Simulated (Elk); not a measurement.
# BN: what the settings do to the optical spectrum

How far do the settings move the optical read-outs of BN? The cell comes from an older database entry, whose edges can differ from later determinations, mostly by under a per cent.

Program: Elk 11.2.3 (patched build). Level of theory: DFT, PBE, all-electron APW+lo, Dirac cores, scalar-relativistic bands, independent-particle optical response without local fields. Results are calculated unless marked as measured.

Most raw output is cut from this account.

The database entry behind the starting cell has ideal inner coordinates that were not refined, so it need not match the best structure at ambient conditions.

## (1) The structure

Symmetry: P6_3mc, No. 186, hexagonal system. The conventional cell has a = 2.536 Å, b = 2.536 Å, c = 4.199 Å, α = 90.00°, β = 90.00°, γ = 120.00°. Nearest to N lie 4 B at 1.56 to 1.57 Å. Nearest to B lie 4 N at 1.56 to 1.57 Å. Farther neighbours and most contacts between anions are not listed.

## (2) Ground state

First the ground state: is it a metal or has it a gap?

This step: DFT, PBE, all-electron APW+lo, Dirac cores, scalar-relativistic bands, ground state (Elk 11.2.3 (patched build)).

elk.in

```
tasks
  0
  120

xctype
  20

nempty
  9

lorbcnd
  .true.

rgkmax
  7.0

swidth
  0.0018375

maxscl
  100

epsengy
  1e-05

sppath
  './'

avec
  4.792345452051 0.000000000000 0.000000000000
  -2.396172726025 4.150292905192 0.000000000000
  0.000000000000 0.000000000000 7.934959997304

atoms
  2
  'N.in'
  2
  0.333333333300 0.666666666700 0.875000000000   0.000 0.000 0.000
  0.666666666700 0.333333333300 0.375000000000   0.000 0.000 0.000
  'B.in'
  2
  0.333333333300 0.666666666700 0.500000000000   0.000 0.000 0.000
  0.666666666700 0.333333333300 0.000000000000   0.000 0.000 0.000

ngridk
  12 12 7
```

Launch:

```
$ OMP_NUM_THREADS=4 elk
```

Run time: 75 s. Hardware: 4 threads of Intel Xeon Platinum 8488C (Sapphire Rapids), shared host; peak memory 0.17 GiB; 4.9 min of CPU time.

Read-outs, printed or worked out from the files:

* total energy: -159.4 Ha
* Fermi energy: 10.72 eV
* DOS at the Fermi level: 2.00e-9 states/eV/cell
* gap on the k-mesh: 5.226 eV
* direct gap on the mesh: 8.376 eV

There is a gap, 5.23 eV on this mesh (points off the mesh can give less), so no carriers' term is needed.

## (3) Independent particles

With the density converged, the vertical transitions are summed over the zone.

This step: DFT, PBE, all-electron APW+lo, Dirac cores, scalar-relativistic bands, independent-particle optical response without local fields (Elk 11.2.3 (patched build)).

Edit elk.in of step 2 so:

```diff
@@ -1,4 +1,7 @@
 tasks
-  0
-  120
+  121
+
+optcomp
+  1 1
+  3 3
 
@@ -17,9 +20,7 @@
 swidth
-  0.0018375
+  0.0055124
 
-maxscl
-  100
-
-epsengy
-  1e-05
+wplot
+  400 100 0
+  0.0 0.51449
```

Launch:

```
$ OMP_NUM_THREADS=4 elk
```

It took 3.2 s on 4 threads; peak memory 0.04 GiB.

Read-outs, printed or worked out from the files:

```
electronic dielectric constant ε∞, mean over x, y and z (by symmetry where fewer were run) : 4.633
```

The Im ε has structure finer than the step of the table below, so its rows give means over 0.5 eV, whole bins alone (the curve runs from 0 to 14.0 eV). Peaks (eV: height): E ∥ x 10.71: 14.4, 11.76: 13.8; E ∥ z 10.57: 14.0, 13.34: 9.93.

Sum at mesh points, not converged in k; values under the direct gap are tails of Lorentzian lines. Im ε against photon energy; means over each step:

| photon energy (eV) | E ∥ x | E ∥ z |
| --- | --- | --- |
| 0.5 | 0.00336 | 0.00380 |
| 1.0 | 0.00679 | 0.00768 |
| 1.5 | 0.0104 | 0.0118 |
| 2.0 | 0.0142 | 0.0161 |
| 2.5 | 0.0184 | 0.0209 |
| 3.0 | 0.0230 | 0.0263 |
| 3.5 | 0.0282 | 0.0326 |
| 4.0 | 0.0343 | 0.0399 |
| 4.5 | 0.0416 | 0.0487 |
| 5.0 | 0.0504 | 0.0598 |
| 5.5 | 0.0613 | 0.0739 |
| 6.0 | 0.0755 | 0.0929 |
| 6.5 | 0.0944 | 0.119 |
| 7.0 | 0.121 | 0.160 |
| 7.5 | 0.162 | 0.227 |
| 8.0 | 0.234 | 0.375 |
| 8.5 | 0.457 | 1.04 |
| 9.0 | 1.02 | 2.94 |
| 9.5 | 2.18 | 5.37 |
| 10.0 | 5.13 | 9.91 |
| 10.5 | 10.9 | 12.5 |
| 11.0 | 12.7 | 12.5 |
| 11.5 | 12.3 | 10.3 |
| 12.0 | 12.4 | 8.26 |
| 12.5 | 9.57 | 7.60 |
| 13.0 | 8.32 | 7.90 |
| 13.5 | 7.73 | 9.14 |

## (4) Scissors of 0.25 eV

A scissors shift moves all empty bands up rigidly, as a cheap stand-in for the quasiparticle correction.

Edit elk.in of step 3 so:

```diff
@@ -26,2 +26,5 @@
 
+scissor
+  0.009187
+
 sppath
```

Launch:

```
$ OMP_NUM_THREADS=4 elk
```

It took 3.2 s on 4 threads; peak memory 0.04 GiB.

This step gave:

* electronic dielectric constant ε∞, mean over x, y and z (by symmetry where fewer were run): 4.564

The runs together, line E ∥ x. The Im ε, E ∥ x by photon energy; read off at these points:

| photon energy (eV) | base run | scissors of 0.25 eV |
| --- | --- | --- |
| 0.000 | 0 | 0 |
| 0.250 | 0.00167 | 0.00157 |
| 0.500 | 0.00336 | 0.00315 |
| 0.750 | 0.00506 | 0.00475 |
| 1.000 | 0.00678 | 0.00637 |
| 1.250 | 0.00855 | 0.00803 |
| 1.500 | 0.0104 | 0.00973 |
| 1.750 | 0.0122 | 0.0115 |
| 2.000 | 0.0142 | 0.0133 |
| 2.250 | 0.0162 | 0.0152 |
| 2.500 | 0.0183 | 0.0172 |
| 2.750 | 0.0206 | 0.0192 |
| 3.000 | 0.0230 | 0.0214 |
| 3.250 | 0.0255 | 0.0238 |
| 3.500 | 0.0282 | 0.0263 |
| 3.750 | 0.0311 | 0.0289 |
| 4.000 | 0.0343 | 0.0318 |
| 4.250 | 0.0377 | 0.0350 |
| 4.500 | 0.0415 | 0.0384 |
| 4.750 | 0.0457 | 0.0421 |
| 5.000 | 0.0503 | 0.0463 |
| 5.250 | 0.0554 | 0.0508 |
| 5.500 | 0.0612 | 0.0560 |
| 5.750 | 0.0678 | 0.0617 |
| 6.000 | 0.0753 | 0.0683 |
| 6.250 | 0.0839 | 0.0758 |
| 6.500 | 0.0941 | 0.0844 |
| 6.750 | 0.106 | 0.0945 |
| 7.000 | 0.120 | 0.106 |
| 7.250 | 0.138 | 0.121 |
| 7.500 | 0.160 | 0.139 |
| 7.750 | 0.189 | 0.161 |
| 8.000 | 0.230 | 0.190 |
| 8.250 | 0.295 | 0.230 |
| 8.500 | 0.443 | 0.296 |
| 8.750 | 0.657 | 0.443 |
| 9.000 | 1.00 | 0.658 |
| 9.250 | 1.45 | 1.00 |
| 9.500 | 2.19 | 1.45 |
| 9.750 | 3.06 | 2.19 |
| 10.000 | 5.25 | 3.06 |
| 10.250 | 7.10 | 5.25 |
| 10.500 | 10.6 | 7.09 |
| 10.710 | 14.4 | 9.85 |
| 10.750 | 14.3 | 10.6 |
| 10.955 | 13.0 | 14.4 |
| 11.000 | 12.7 | 14.3 |
| 11.250 | 11.6 | 12.7 |
| 11.500 | 11.8 | 11.6 |
| 11.750 | 13.7 | 11.8 |
| 12.000 | 12.6 | 13.7 |
| 12.250 | 10.4 | 12.6 |
| 12.500 | 9.74 | 10.4 |
| 12.750 | 8.60 | 9.73 |
| 13.000 | 8.75 | 8.60 |
| 13.250 | 7.56 | 8.75 |
| 13.500 | 7.69 | 7.56 |
| 13.750 | 7.64 | 7.69 |

ε∞ goes from 4.63 to 4.56, at about the same cost with the bands' step included (this step alone took 3.2 s, against 3.2 s).

## (5) Scissors of 0.5 eV

The gap is opened by hand; the transitions move up and the static response falls.

Edit elk.in of step 4 so:

```diff
@@ -27,3 +27,3 @@
 scissor
-  0.009187
+  0.018375
```

Launch:

```
$ OMP_NUM_THREADS=4 elk
```

The job ended after 3.2 s (4 threads; peak memory 0.04 GiB; 13 s of CPU time).

Numbers from this step:

| Item | Value |
| --- | --- |
| electronic dielectric constant ε∞, mean over x, y and z (by symmetry where fewer were run) | 4.497 |

The runs together, line E ∥ x. Table of Im ε, E ∥ x by photon energy; read off at these points:

| photon energy (eV) | base run | scissors of 0.5 eV |
| --- | --- | --- |
| 0.000 | 0 | 0 |
| 0.250 | 0.00167 | 0.00148 |
| 0.500 | 0.00336 | 0.00297 |
| 0.750 | 0.00506 | 0.00447 |
| 1.000 | 0.00678 | 0.00599 |
| 1.250 | 0.00855 | 0.00755 |
| 1.500 | 0.0104 | 0.00914 |
| 1.750 | 0.0122 | 0.0108 |
| 2.000 | 0.0142 | 0.0125 |
| 2.250 | 0.0162 | 0.0142 |
| 2.500 | 0.0183 | 0.0161 |
| 2.750 | 0.0206 | 0.0180 |
| 3.000 | 0.0230 | 0.0201 |
| 3.250 | 0.0255 | 0.0222 |
| 3.500 | 0.0282 | 0.0245 |
| 3.750 | 0.0311 | 0.0270 |
| 4.000 | 0.0343 | 0.0296 |
| 4.250 | 0.0377 | 0.0325 |
| 4.500 | 0.0415 | 0.0356 |
| 4.750 | 0.0457 | 0.0390 |
| 5.000 | 0.0503 | 0.0427 |
| 5.250 | 0.0554 | 0.0468 |
| 5.500 | 0.0612 | 0.0514 |
| 5.750 | 0.0678 | 0.0565 |
| 6.000 | 0.0753 | 0.0622 |
| 6.250 | 0.0839 | 0.0687 |
| 6.500 | 0.0941 | 0.0762 |
| 6.750 | 0.106 | 0.0848 |
| 7.000 | 0.120 | 0.0949 |
| 7.250 | 0.138 | 0.107 |
| 7.500 | 0.160 | 0.121 |
| 7.750 | 0.189 | 0.139 |
| 8.000 | 0.230 | 0.161 |
| 8.250 | 0.295 | 0.190 |
| 8.500 | 0.443 | 0.231 |
| 8.750 | 0.657 | 0.296 |
| 9.000 | 1.00 | 0.443 |
| 9.250 | 1.45 | 0.658 |
| 9.500 | 2.19 | 1.00 |
| 9.750 | 3.06 | 1.45 |
| 10.000 | 5.25 | 2.19 |
| 10.250 | 7.10 | 3.05 |
| 10.500 | 10.6 | 5.25 |
| 10.710 | 14.4 | 6.73 |
| 10.750 | 14.3 | 7.10 |
| 11.000 | 12.7 | 10.6 |
| 11.200 | 11.5 | 14.4 |
| 11.250 | 11.6 | 14.3 |
| 11.500 | 11.8 | 12.7 |
| 11.750 | 13.7 | 11.6 |
| 12.000 | 12.6 | 11.8 |
| 12.250 | 10.4 | 13.8 |
| 12.500 | 9.74 | 12.6 |
| 12.750 | 8.60 | 10.4 |
| 13.000 | 8.75 | 9.73 |
| 13.250 | 7.56 | 8.60 |
| 13.500 | 7.69 | 8.75 |
| 13.750 | 7.64 | 7.56 |

ε∞ goes from 4.63 to 4.50, at about the same cost with the bands' step included (this step alone took 3.2 s, against 3.2 s).

## (6) Scissors of 0.75 eV

Edit elk.in of step 5 so:

```diff
@@ -27,3 +27,3 @@
 scissor
-  0.018375
+  0.027562
```

Launch:

```
$ OMP_NUM_THREADS=4 elk
```

Elapsed: 3.2 s, on 4 threads; peak memory 0.03 GiB.

Read-outs, printed or worked out from the files:

| Quantity | Value |
| --- | --- |
| electronic dielectric constant ε∞, mean over x, y and z (by symmetry where fewer were run) | 4.433 |

The Im ε, E ∥ x has structure finer than the step of the table below, so its rows give means over 0.5 eV, whole bins alone (the curve runs from 0 to 14.0 eV). Peaks (eV: height): base run 10.71: 14.4, 11.76: 13.8; scissors of 0.75 eV 11.48: 14.4, 12.53: 13.8.

The runs together, line E ∥ x. The Im ε, E ∥ x by photon energy; means over each step:

| photon energy (eV) | base run | scissors of 0.75 eV |
| --- | --- | --- |
| 0.5 | 0.00336 | 0.00280 |
| 1.0 | 0.00679 | 0.00565 |
| 1.5 | 0.0104 | 0.00861 |
| 2.0 | 0.0142 | 0.0117 |
| 2.5 | 0.0184 | 0.0151 |
| 3.0 | 0.0230 | 0.0188 |
| 3.5 | 0.0282 | 0.0230 |
| 4.0 | 0.0343 | 0.0277 |
| 4.5 | 0.0416 | 0.0331 |
| 5.0 | 0.0504 | 0.0396 |
| 5.5 | 0.0613 | 0.0474 |
| 6.0 | 0.0755 | 0.0570 |
| 6.5 | 0.0944 | 0.0693 |
| 7.0 | 0.121 | 0.0855 |
| 7.5 | 0.162 | 0.108 |
| 8.0 | 0.234 | 0.140 |
| 8.5 | 0.457 | 0.192 |
| 9.0 | 1.02 | 0.309 |
| 9.5 | 2.18 | 0.690 |
| 10.0 | 5.13 | 1.52 |
| 10.5 | 10.9 | 3.30 |
| 11.0 | 12.7 | 7.46 |
| 11.5 | 12.3 | 13.3 |
| 12.0 | 12.4 | 11.9 |
| 12.5 | 9.57 | 13.1 |
| 13.0 | 8.32 | 10.6 |
| 13.5 | 7.73 | 9.02 |

ε∞ goes from 4.63 to 4.43, at about the same cost with the bands' step included (this step alone took 3.2 s, against 3.2 s).

## (7) Scissors of 1 eV

Edit elk.in of step 6 so:

```diff
@@ -27,3 +27,3 @@
 scissor
-  0.027562
+  0.036749
```

Launch:

```
$ OMP_NUM_THREADS=4 elk
```

It took 3.2 s on 4 threads; peak memory 0.03 GiB.

This step gave:

```
electronic dielectric constant ε∞, mean over x, y and z (by symmetry where fewer were run) : 4.372
```

The runs together, line E ∥ x. The Im ε, E ∥ x by photon energy; read off at these points:

| photon energy (eV) | base run | scissors of 1 eV |
| --- | --- | --- |
| 0.000 | 0 | 0 |
| 0.250 | 0.00167 | 0.00132 |
| 0.500 | 0.00336 | 0.00264 |
| 0.750 | 0.00506 | 0.00397 |
| 1.000 | 0.00678 | 0.00532 |
| 1.250 | 0.00855 | 0.00670 |
| 1.500 | 0.0104 | 0.00811 |
| 1.750 | 0.0122 | 0.00955 |
| 2.000 | 0.0142 | 0.0110 |
| 2.250 | 0.0162 | 0.0126 |
| 2.500 | 0.0183 | 0.0142 |
| 2.750 | 0.0206 | 0.0159 |
| 3.000 | 0.0230 | 0.0176 |
| 3.250 | 0.0255 | 0.0195 |
| 3.500 | 0.0282 | 0.0215 |
| 3.750 | 0.0311 | 0.0236 |
| 4.000 | 0.0343 | 0.0258 |
| 4.250 | 0.0377 | 0.0282 |
| 4.500 | 0.0415 | 0.0308 |
| 4.750 | 0.0457 | 0.0336 |
| 5.000 | 0.0503 | 0.0367 |
| 5.250 | 0.0554 | 0.0400 |
| 5.500 | 0.0612 | 0.0437 |
| 5.750 | 0.0678 | 0.0478 |
| 6.000 | 0.0753 | 0.0523 |
| 6.250 | 0.0839 | 0.0574 |
| 6.500 | 0.0941 | 0.0631 |
| 6.750 | 0.106 | 0.0696 |
| 7.000 | 0.120 | 0.0770 |
| 7.250 | 0.138 | 0.0856 |
| 7.500 | 0.160 | 0.0957 |
| 7.750 | 0.189 | 0.108 |
| 8.000 | 0.230 | 0.122 |
| 8.250 | 0.295 | 0.140 |
| 8.500 | 0.443 | 0.162 |
| 8.750 | 0.657 | 0.191 |
| 9.000 | 1.00 | 0.231 |
| 9.250 | 1.45 | 0.297 |
| 9.500 | 2.19 | 0.444 |
| 9.750 | 3.06 | 0.659 |
| 10.000 | 5.25 | 1.00 |
| 10.250 | 7.10 | 1.45 |
| 10.500 | 10.6 | 2.19 |
| 10.710 | 14.4 | 2.80 |
| 10.750 | 14.3 | 3.05 |
| 11.000 | 12.7 | 5.25 |
| 11.250 | 11.6 | 7.10 |
| 11.500 | 11.8 | 10.6 |
| 11.750 | 13.7 | 14.3 |
| 12.000 | 12.6 | 12.7 |
| 12.250 | 10.4 | 11.6 |
| 12.500 | 9.74 | 11.8 |
| 12.750 | 8.60 | 13.7 |
| 13.000 | 8.75 | 12.6 |
| 13.250 | 7.56 | 10.4 |
| 13.500 | 7.69 | 9.74 |
| 13.750 | 7.64 | 8.60 |

ε∞ goes from 4.63 to 4.37, at about the same cost with the bands' step included (this step alone took 3.2 s, against 3.2 s).

## (8) Scissors of 1.5 eV

Edit elk.in of step 7 so:

```diff
@@ -27,3 +27,3 @@
 scissor
-  0.036749
+  0.055124
```

Launch:

```
$ OMP_NUM_THREADS=4 elk
```

Run time: 3.3 s. Hardware: 4 threads; peak memory 0.04 GiB; 13 s of CPU time.

Numbers from this step:

- electronic dielectric constant ε∞, mean over x, y and z (by symmetry where fewer were run): 4.255

The runs together, line E ∥ x. Im ε, E ∥ x against photon energy; read off at these points:

| photon energy (eV) | base run | scissors of 1.5 eV |
| --- | --- | --- |
| 0.000 | 0 | 0 |
| 0.250 | 0.00167 | 0.00118 |
| 0.500 | 0.00336 | 0.00236 |
| 0.750 | 0.00506 | 0.00355 |
| 1.000 | 0.00678 | 0.00475 |
| 1.250 | 0.00855 | 0.00598 |
| 1.500 | 0.0104 | 0.00723 |
| 1.750 | 0.0122 | 0.00851 |
| 2.000 | 0.0142 | 0.00983 |
| 2.250 | 0.0162 | 0.0112 |
| 2.500 | 0.0183 | 0.0126 |
| 2.750 | 0.0206 | 0.0141 |
| 3.000 | 0.0230 | 0.0156 |
| 3.250 | 0.0255 | 0.0172 |
| 3.500 | 0.0282 | 0.0189 |
| 3.750 | 0.0311 | 0.0208 |
| 4.000 | 0.0343 | 0.0227 |
| 4.250 | 0.0377 | 0.0247 |
| 4.500 | 0.0415 | 0.0269 |
| 4.750 | 0.0457 | 0.0293 |
| 5.000 | 0.0503 | 0.0318 |
| 5.250 | 0.0554 | 0.0346 |
| 5.500 | 0.0612 | 0.0376 |
| 5.750 | 0.0678 | 0.0409 |
| 6.000 | 0.0753 | 0.0446 |
| 6.250 | 0.0839 | 0.0486 |
| 6.500 | 0.0941 | 0.0531 |
| 6.750 | 0.106 | 0.0581 |
| 7.000 | 0.120 | 0.0638 |
| 7.250 | 0.138 | 0.0703 |
| 7.500 | 0.160 | 0.0777 |
| 7.750 | 0.189 | 0.0863 |
| 8.000 | 0.230 | 0.0963 |
| 8.250 | 0.295 | 0.108 |
| 8.500 | 0.443 | 0.123 |
| 8.750 | 0.657 | 0.140 |
| 9.000 | 1.00 | 0.162 |
| 9.250 | 1.45 | 0.191 |
| 9.500 | 2.19 | 0.232 |
| 9.750 | 3.06 | 0.297 |
| 10.000 | 5.25 | 0.444 |
| 10.250 | 7.10 | 0.659 |
| 10.500 | 10.6 | 1.00 |
| 10.710 | 14.4 | 1.36 |
| 10.750 | 14.3 | 1.45 |
| 11.000 | 12.7 | 2.19 |
| 11.250 | 11.6 | 3.06 |
| 11.500 | 11.8 | 5.25 |
| 11.750 | 13.7 | 7.10 |
| 12.000 | 12.6 | 10.6 |
| 12.215 | 10.6 | 14.4 |
| 12.250 | 10.4 | 14.3 |
| 12.500 | 9.74 | 12.7 |
| 12.750 | 8.60 | 11.6 |
| 13.000 | 8.75 | 11.8 |
| 13.250 | 7.56 | 13.7 |
| 13.500 | 7.69 | 12.6 |
| 13.750 | 7.64 | 10.4 |

ε∞ goes from 4.63 to 4.26, at about the same cost with the bands' step included (this step alone took 3.3 s, against 3.2 s).

## (9) Scissors of 2 eV

Edit elk.in of step 8 so:

```diff
@@ -27,3 +27,3 @@
 scissor
-  0.055124
+  0.073499
```

Launch:

```
$ OMP_NUM_THREADS=4 elk
```

It took 3.3 s on 4 threads; peak memory 0.03 GiB; 13 s of CPU time.

Numbers from this step:

| Quantity | Value |
| --- | --- |
| electronic dielectric constant ε∞, mean over x, y and z (by symmetry where fewer were run) | 4.147 |

The Im ε, E ∥ x has structure finer than the step of the table below, so its rows give means over 0.5 eV, whole bins alone (the curve runs from 0 to 14.0 eV). Peaks (eV: height): base run 10.71: 14.4, 11.76: 13.8; scissors of 2 eV 12.71: 14.4, 13.79: 13.8.

The runs together, line E ∥ x. The Im ε, E ∥ x by photon energy; means over each step:

| photon energy (eV) | base run | scissors of 2 eV |
| --- | --- | --- |
| 0.5 | 0.00336 | 0.00212 |
| 1.0 | 0.00679 | 0.00426 |
| 1.5 | 0.0104 | 0.00648 |
| 2.0 | 0.0142 | 0.00880 |
| 2.5 | 0.0184 | 0.0113 |
| 3.0 | 0.0230 | 0.0139 |
| 3.5 | 0.0282 | 0.0168 |
| 4.0 | 0.0343 | 0.0201 |
| 4.5 | 0.0416 | 0.0237 |
| 5.0 | 0.0504 | 0.0279 |
| 5.5 | 0.0613 | 0.0327 |
| 6.0 | 0.0755 | 0.0385 |
| 6.5 | 0.0944 | 0.0454 |
| 7.0 | 0.121 | 0.0539 |
| 7.5 | 0.162 | 0.0646 |
| 8.0 | 0.234 | 0.0785 |
| 8.5 | 0.457 | 0.0972 |
| 9.0 | 1.02 | 0.124 |
| 9.5 | 2.18 | 0.164 |
| 10.0 | 5.13 | 0.236 |
| 10.5 | 10.9 | 0.460 |
| 11.0 | 12.7 | 1.02 |
| 11.5 | 12.3 | 2.18 |
| 12.0 | 12.4 | 5.13 |
| 12.5 | 9.57 | 10.9 |
| 13.0 | 8.32 | 12.7 |
| 13.5 | 7.73 | 12.3 |

ε∞ goes from 4.63 to 4.15, at about the same cost with the bands' step included (this step alone took 3.3 s, against 3.2 s).

## (10) Scissors of 3 eV

Edit elk.in of step 9 so:

```diff
@@ -27,3 +27,3 @@
 scissor
-  0.073499
+  0.110248
```

Launch:

```
$ OMP_NUM_THREADS=4 elk
```

Run time: 3.3 s. Hardware: 4 threads; peak memory 0.04 GiB.

Read-outs, printed or worked out from the files:

```
electronic dielectric constant ε∞, mean over x, y and z (by symmetry where fewer were run) : 3.951
```

The Im ε, E ∥ x has structure finer than the step of the table below, so its rows give means over 0.5 eV, whole bins alone (the curve runs from 0 to 14.0 eV). Peaks (eV: height): base run 10.71: 14.4, 11.76: 13.8; scissors of 3 eV 13.72: 14.4.

The runs together, line E ∥ x. Im ε, E ∥ x against photon energy; means over each step:

| photon energy (eV) | base run | scissors of 3 eV |
| --- | --- | --- |
| 0.5 | 0.00336 | 0.00172 |
| 1.0 | 0.00679 | 0.00347 |
| 1.5 | 0.0104 | 0.00526 |
| 2.0 | 0.0142 | 0.00713 |
| 2.5 | 0.0184 | 0.00909 |
| 3.0 | 0.0230 | 0.0112 |
| 3.5 | 0.0282 | 0.0135 |
| 4.0 | 0.0343 | 0.0159 |
| 4.5 | 0.0416 | 0.0187 |
| 5.0 | 0.0504 | 0.0218 |
| 5.5 | 0.0613 | 0.0253 |
| 6.0 | 0.0755 | 0.0294 |
| 6.5 | 0.0944 | 0.0341 |
| 7.0 | 0.121 | 0.0397 |
| 7.5 | 0.162 | 0.0466 |
| 8.0 | 0.234 | 0.0550 |
| 8.5 | 0.457 | 0.0656 |
| 9.0 | 1.02 | 0.0795 |
| 9.5 | 2.18 | 0.0981 |
| 10.0 | 5.13 | 0.124 |
| 10.5 | 10.9 | 0.165 |
| 11.0 | 12.7 | 0.237 |
| 11.5 | 12.3 | 0.461 |
| 12.0 | 12.4 | 1.02 |
| 12.5 | 9.57 | 2.18 |
| 13.0 | 8.32 | 5.13 |
| 13.5 | 7.73 | 10.9 |

ε∞ goes from 4.63 to 3.95, at about the same cost with the bands' step included (this step alone took 3.3 s, against 3.2 s).

## (11) RPA with local fields

The induced potential is part of this response.

This step: DFT, PBE, all-electron APW+lo, Dirac cores, scalar-relativistic bands, RPA, optical limit (Elk 11.2.3 (patched build)).

Edit elk.in of step 10 so:

```diff
@@ -1,3 +1,9 @@
 tasks
-  121
+  320
+
+fxctype
+  1
+
+gmaxrf
+  2.0
 
@@ -26,5 +32,2 @@
 
-scissor
-  0.110248
-
 sppath
```

Launch:

```
$ OMP_NUM_THREADS=4 elk
```

Run time: 82 s. Hardware: 4 threads; peak memory 0.08 GiB.

Numbers from this step:

- electronic dielectric constant ε∞, mean over x, y and z (by symmetry where fewer were run): 4.445

The runs together, line E ∥ x. Table of Im ε, E ∥ x by photon energy; read off at these points:

| photon energy (eV) | base run | RPA with local fields |
| --- | --- | --- |
| 0.00 | 0 | - |
| 0.50 | 0.00336 | 0.00311 |
| 1.00 | 0.00678 | 0.00629 |
| 1.50 | 0.0104 | 0.00960 |
| 2.00 | 0.0142 | 0.0131 |
| 2.50 | 0.0183 | 0.0170 |
| 3.00 | 0.0230 | 0.0212 |
| 3.50 | 0.0282 | 0.0261 |
| 4.00 | 0.0343 | 0.0317 |
| 4.50 | 0.0415 | 0.0383 |
| 5.00 | 0.0503 | 0.0464 |
| 5.50 | 0.0612 | 0.0564 |
| 6.00 | 0.0753 | 0.0692 |
| 6.50 | 0.0941 | 0.0864 |
| 7.00 | 0.120 | 0.110 |
| 7.50 | 0.160 | 0.147 |
| 8.00 | 0.230 | 0.211 |
| 8.50 | 0.443 | 0.414 |
| 9.00 | 1.00 | 0.928 |
| 9.50 | 2.19 | 2.00 |
| 10.00 | 5.25 | 4.71 |
| 10.50 | 10.6 | 9.04 |
| 10.71 | 14.4 | 12.6 |
| 10.74 | 14.3 | 12.6 |
| 11.00 | 12.7 | 11.4 |
| 11.50 | 11.8 | 10.7 |
| 11.76 | 13.8 | 12.6 |
| 12.00 | 12.6 | 11.9 |
| 12.50 | 9.74 | 9.28 |
| 13.00 | 8.75 | 8.33 |
| 13.50 | 7.69 | 7.13 |

ε∞ goes from 4.63 to 4.44, at 2.0 times the base run's time with the bands' step included (this step alone took 82 s, against 3.2 s).

[end of part 1 of 2]

[Machine, clock and banner lines and Python warnings are left out of the logs.]

[Logs are printed without paths, hosts, clocks, repeated set-up lines and the standing remarks that a program may print on its own settings, such as how far it seeks lower states.]

[Hosts, paths, dates, database ids (printed as entryN), source tags and the programs' standing remarks are cut or masked in the printed files.]
